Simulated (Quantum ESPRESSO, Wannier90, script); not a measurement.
# FeCo: do exchange couplings predict the energies of magnetic orders?, part 2 of 2

Aim: exchange couplings of FeCo from a Wannier model, and a test of them on the energies of other orders.

Quantum ESPRESSO, Wannier90 and TB2J; PBE, plane waves, collinear spins.

So far. Step 2 (Self-consistent run): The run ends ferromagnetic, in the typed pattern.

**8. Order with parallel moments ++**

Level of this step: PBE plane-wave DFT, collinear spins, PseudoDojo norm-conserving scalar-relativistic potentials (Quantum ESPRESSO).

Each order is converged on its own, with no rigid moments, to test what the couplings predict.

Input file order.in:

```
&control
  calculation = 'scf', prefix = 'w', outdir = './tmp', pseudo_dir = './pseudo'
/
&system
  ibrav = 0, nat = 2, ntyp = 2
  ecutwfc = 82
  occupations = 'smearing', smearing = 'fd', degauss = 0.003675
  nspin = 2
  starting_magnetization(1) = 0.262
  starting_magnetization(2) = 0.176
/
&electrons
  conv_thr = 1e-07, mixing_beta = 0.25, mixing_mode = 'local-TF', electron_maxstep = 100
/
CELL_PARAMETERS angstrom
 2.85700000 0.00000000 0.00000000
 0.00000000 2.85700000 0.00000000
 0.00000000 0.00000000 2.85700000
ATOMIC_SPECIES
 Fe 1.0 Fe.upf
 Co 1.0 Co.upf
ATOMIC_POSITIONS crystal
 Fe 0.50000000 0.50000000 0.50000000
 Co 0.00000000 0.00000000 0.00000000
K_POINTS automatic
 10 10 10 0 0 0
```

Run with:

```bash
$ OMP_NUM_THREADS=1 mpirun -n 4 pw.x -nk 4 -in order.in > order.out
```

What it wrote:

```text
[excerpt: banner, timings and solver notes left out]
[banner, memory and clock lines left out]
     bravais-lattice index     =            0
     lattice parameter (alat)  =       5.3989  a.u.
     unit-cell volume          =     157.3719 (a.u.)^3
     number of atoms/cell      =            2
     number of atomic types    =            2
     number of electrons       =        33.00
[...]
xc contribution           =     -91.66060283 Ry
     ewald contribution        =    -367.21606944 Ry
     total magnetization       =     4.64 Bohr mag/cell
     absolute magnetization    =     4.93 Bohr mag/cell
     convergence has been achieved in   9 iterations
     XML data file, charge density, pseudopotentials, collected wavefunctions
                                        0.00s GPU  (     819 calls)
                                        0.00s GPU  (     819 calls)
[key lines of the parts left out:]
!    total energy              =    -556.76367119 Ry
the Fermi energy is    18.3791 ev
```

Wall time 8.8 s (4 MPI ranks of Arm Neoverse V2, shared host); 35 s of CPU time.

The typed signs were kept, and the largest moment is 2.91 μB.

**9. Order antiferro q=(0,1/2,1/2) +−+−**

The next order is run with the same settings on a mesh of roughly like spacing.

Input file order.in:

```
&control
  calculation = 'scf', prefix = 'w', outdir = './tmp', pseudo_dir = './pseudo'
/
&system
  ibrav = 0, nat = 4, ntyp = 4
  ecutwfc = 82
  occupations = 'smearing', smearing = 'fd', degauss = 0.003675
  nspin = 2
  starting_magnetization(1) = 0.262
  starting_magnetization(2) = -0.262
  starting_magnetization(3) = 0.176
  starting_magnetization(4) = -0.176
/
&electrons
  conv_thr = 1e-07, mixing_beta = 0.25, mixing_mode = 'local-TF', electron_maxstep = 100
/
CELL_PARAMETERS angstrom
 2.85700000 0.00000000 0.00000000
 0.00000000 5.71400000 0.00000000
 0.00000000 2.85700000 2.85700000
ATOMIC_SPECIES
 Fe1 1.0 Fe.upf
 Fe2 1.0 Fe.upf
 Co1 1.0 Co.upf
 Co2 1.0 Co.upf
ATOMIC_POSITIONS crystal
 Fe1 0.50000000 0.00000000 0.50000000
 Fe2 0.50000000 0.50000000 0.50000000
 Co1 0.00000000 0.00000000 0.00000000
 Co2 0.00000000 0.50000000 0.00000000
K_POINTS automatic
 10 10 10 0 0 0
```

What it wrote:

```text
[excerpt: banner, timings and solver notes left out]
[banner, memory and clock lines left out]
     bravais-lattice index     =            0
     lattice parameter (alat)  =       5.3989  a.u.
     unit-cell volume          =     314.7439 (a.u.)^3
     number of atoms/cell      =            4
     number of atomic types    =            4
     number of electrons       =        66.00
[...]
xc contribution           =    -183.15682481 Ry
     ewald contribution        =    -734.43213887 Ry
     total magnetization       =    -0.00 Bohr mag/cell
     absolute magnetization    =     7.36 Bohr mag/cell
     convergence has been achieved in  20 iterations
     XML data file, charge density, pseudopotentials, collected wavefunctions
                                        0.00s GPU  (    6015 calls)
                                        0.00s GPU  (    6015 calls)
[key lines of the parts left out:]
!    total energy              =   -1113.43654342 Ry
the Fermi energy is    18.1288 ev
```

It took 6 min on 4 MPI ranks.

The typed signs were kept, and the largest moment is 2.87 μB.

**10. Order antiferro q=(0,0,1/2) +−+−**

The next order is run with the same settings on a mesh of roughly like spacing.

This run holds the same structure in another cell (b 5.714 → 2.857 Å, c 4.040 → 5.714 Å, α 45.0 → 90.0°).

Changes to order.in since step 9:

```diff
@@ -18,4 +18,4 @@
  2.85700000 0.00000000 0.00000000
- 0.00000000 5.71400000 0.00000000
- 0.00000000 2.85700000 2.85700000
+ 0.00000000 2.85700000 0.00000000
+ 0.00000000 0.00000000 5.71400000
 ATOMIC_SPECIES
@@ -26,7 +26,7 @@
 ATOMIC_POSITIONS crystal
- Fe1 0.50000000 0.00000000 0.50000000
- Fe2 0.50000000 0.50000000 0.50000000
+ Fe1 0.50000000 0.50000000 0.25000000
+ Fe2 0.50000000 0.50000000 0.75000000
  Co1 0.00000000 0.00000000 0.00000000
- Co2 0.00000000 0.50000000 0.00000000
+ Co2 0.00000000 0.00000000 0.50000000
 K_POINTS automatic
- 10 10 10 0 0 0
+ 10 10 5 0 0 0
```

What it wrote:

```text
[excerpt: banner, timings and solver notes left out]
[banner, memory and clock lines left out]
     bravais-lattice index     =            0
     lattice parameter (alat)  =       5.3989  a.u.
     unit-cell volume          =     314.7439 (a.u.)^3
     number of atoms/cell      =            4
     number of atomic types    =            4
     number of electrons       =        66.00
[...]
xc contribution           =    -183.19385450 Ry
     ewald contribution        =    -734.43213887 Ry
     total magnetization       =    -0.00 Bohr mag/cell
     absolute magnetization    =     8.06 Bohr mag/cell
     convergence has been achieved in  16 iterations
     XML data file, charge density, pseudopotentials, collected wavefunctions
                                        0.00s GPU  (    1605 calls)
                                        0.00s GPU  (    1605 calls)
[key lines of the parts left out:]
!    total energy              =   -1113.45375580 Ry
the Fermi energy is    18.1693 ev
```

Wall time 68 s (4 MPI ranks); 4.5 min of CPU time.

The typed signs were kept, and the largest moment is 2.93 μB.

**11. The test**

With E = −Σ J e·e over ordered pairs, the couplings give each order's energy by summing J times the product of the signs. Wavevectors q are fractions of the reciprocal vectors of the primitive cell. Both columns are counted from the first order, in meV a magnetic atom.

| order | largest moment (μB) | self-consistent | from the couplings |
| --- | --- | --- | --- |
| ferro ++ | 2.91 | 0.0 | 0.0 |
| antiferro q=(0,1/2,1/2) +−+− | 2.87 | 308.8 | 210.0 |
| antiferro q=(0,0,1/2) +−+− | 2.93 | 250.3 | 186.0 |

**12. Summary of results**

| Item | Value |
| --- | --- |
| energy of antiferro q=(0,1/2,1/2) +−+− above the first order | 308.8 meV self-consistent, 210.0 meV from the couplings |
| energy of antiferro q=(0,0,1/2) +−+− above the first order | 250.3 meV self-consistent, 186.0 meV from the couplings |

In words: For antiferro q=(0,1/2,1/2) +−+− the couplings predict 210.0 meV and the self-consistent runs give 308.8 meV, a ratio of 0.68. For antiferro q=(0,0,1/2) +−+− the couplings predict 186.0 meV and the self-consistent runs give 250.3 meV, a ratio of 0.74. Of the orders run, ferro ++ lies lowest. The couplings were taken on one mesh alone. The couplings reach to 7.4 Å, describe small rotations about one state, and rest on the on-site splitting alone; TB2J also has known faults with misplaced Wannier centres. Other orders than these were not tried.

[Logs and program files are shortened in this print: banners, set-up blocks, solver, clock and traceback lines can be left out without a mark of their own.]

[Logs are printed without paths, hosts, clocks, repeated set-up lines and the standing remarks that a program may print on its own settings, such as how far it seeks lower states.]

[Hosts, paths, dates, database ids (printed as entryN), source tags and the programs' standing remarks are cut or masked in the printed files.]

[Where a cell is said to come from a database of computed structures, the database is the Materials Project.]

[Lattice constants of own cells that a recipe calls measured were typed without a cited source.]

[This study's Quantum ESPRESSO runs used version 7.5.]
